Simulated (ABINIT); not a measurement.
Two runs on Te (P3_121).

```xyz
3
Lattice="4.4572 0.0000 0.0000 -2.2286 3.8600 0.0000 0.0000 0.0000 5.9290" Properties=species:S:1:pos:R:3 pbc="T T T"
Te    1.1736    0.0000    1.9763
Te   -0.5868    1.0164    3.9527
Te    1.6418    2.8437    0.0000
```

The cell and positions come from the Crystallography Open Database and are kept as given unless a step says otherwise. Spin-orbit coupling is left out unless a run names it.

The first (ABINIT, G0W0 on PBE, norm-conserving files, 3×3×2 mesh, 130 bands, screening to 106.1 eV, Godby-Needs plasmon pole) moved the gap on the mesh from 0.18 eV to 0.43 eV.

Question: What gap does the second give (ABINIT, evGW0 on PBE, norm-conserving files, 3×3×2 mesh, 130 bands, screening to 106.1 eV, Godby-Needs plasmon pole, carried to self-consistency)?

0.46 eV, that is +0.03 eV from the first. Updating the levels in G widens the gap a little.

The 3×3×2 mesh is coarse for this cell, which bears on the long-range parts of exchange and screening.

With atoms this heavy and so narrow a gap, spin-orbit coupling can invert the bands. These scalar-relativistic gaps are then model values, not to be set against experiment, and a spin-orbit change taken from DFT can't simply be added.

Wall times in the study that this comes from, which may hold more runs than are used here (ABINIT, PBE, Te, 3 atoms, cutoff 39 Ha), on shared hosts:

| run | k-mesh | bands | screening cutoff | frequencies | hardware | runs | wall time |
| --- | --- | --- | --- | --- | --- | --- | --- |
| SCF | 3×3×4 | – | – | – | 8 MPI ranks of Intel Xeon 6975P-C (Granite Rapids) | 1 | 40 s |
| states at fixed density | 3×3×2 | 142 | – | – | 6 MPI ranks of Intel Xeon 6975P-C (Granite Rapids) | 1 | 70 s |
| screening | 3×3×2 | 130 | 3.9 Ha | plasmon pole | 8 MPI ranks of Intel Xeon 6975P-C (Granite Rapids) | 1 | 59 s |
| G0W0 self-energy | 3×3×2 | 130 | 3.9 Ha | plasmon pole | 8 MPI ranks of Intel Xeon 6975P-C (Granite Rapids) | 1 | 9.2 s |
| evGW0 self-energy, one cycle | 3×3×2 | 130 | 3.9 Ha | plasmon pole | 8 MPI ranks of Intel Xeon 6975P-C (Granite Rapids) | 3 | 62 to 71 s each |

Each time is that of one step. Some steps read the files of earlier runs, which need not all be listed here.

[Paths, hosts, dates, memory and timing lines, banners, echoed tables and standing remarks are left out of the program output.]

[Logs are printed without paths, hosts, clocks, repeated set-up lines and the standing remarks that a program may print on its own settings, such as how far it seeks lower states.]

[Runs of the session that timed out or met a known fault of the program may be left out.]

[Hosts, paths, dates, database ids (printed as entryN), source tags and the programs' standing remarks are cut or masked in the printed files.]

[G0W0 gaps are taken among the corrected bands and points alone; a level outside them can change the order at an edge.]

[Where the unnamed code stands beside ABINIT at settings called matched, ABINIT's density can come from a denser mesh and the files from another edition; pairs whose starting gaps differed by over 0.03 eV were left out, so agreement reads better than it is.]
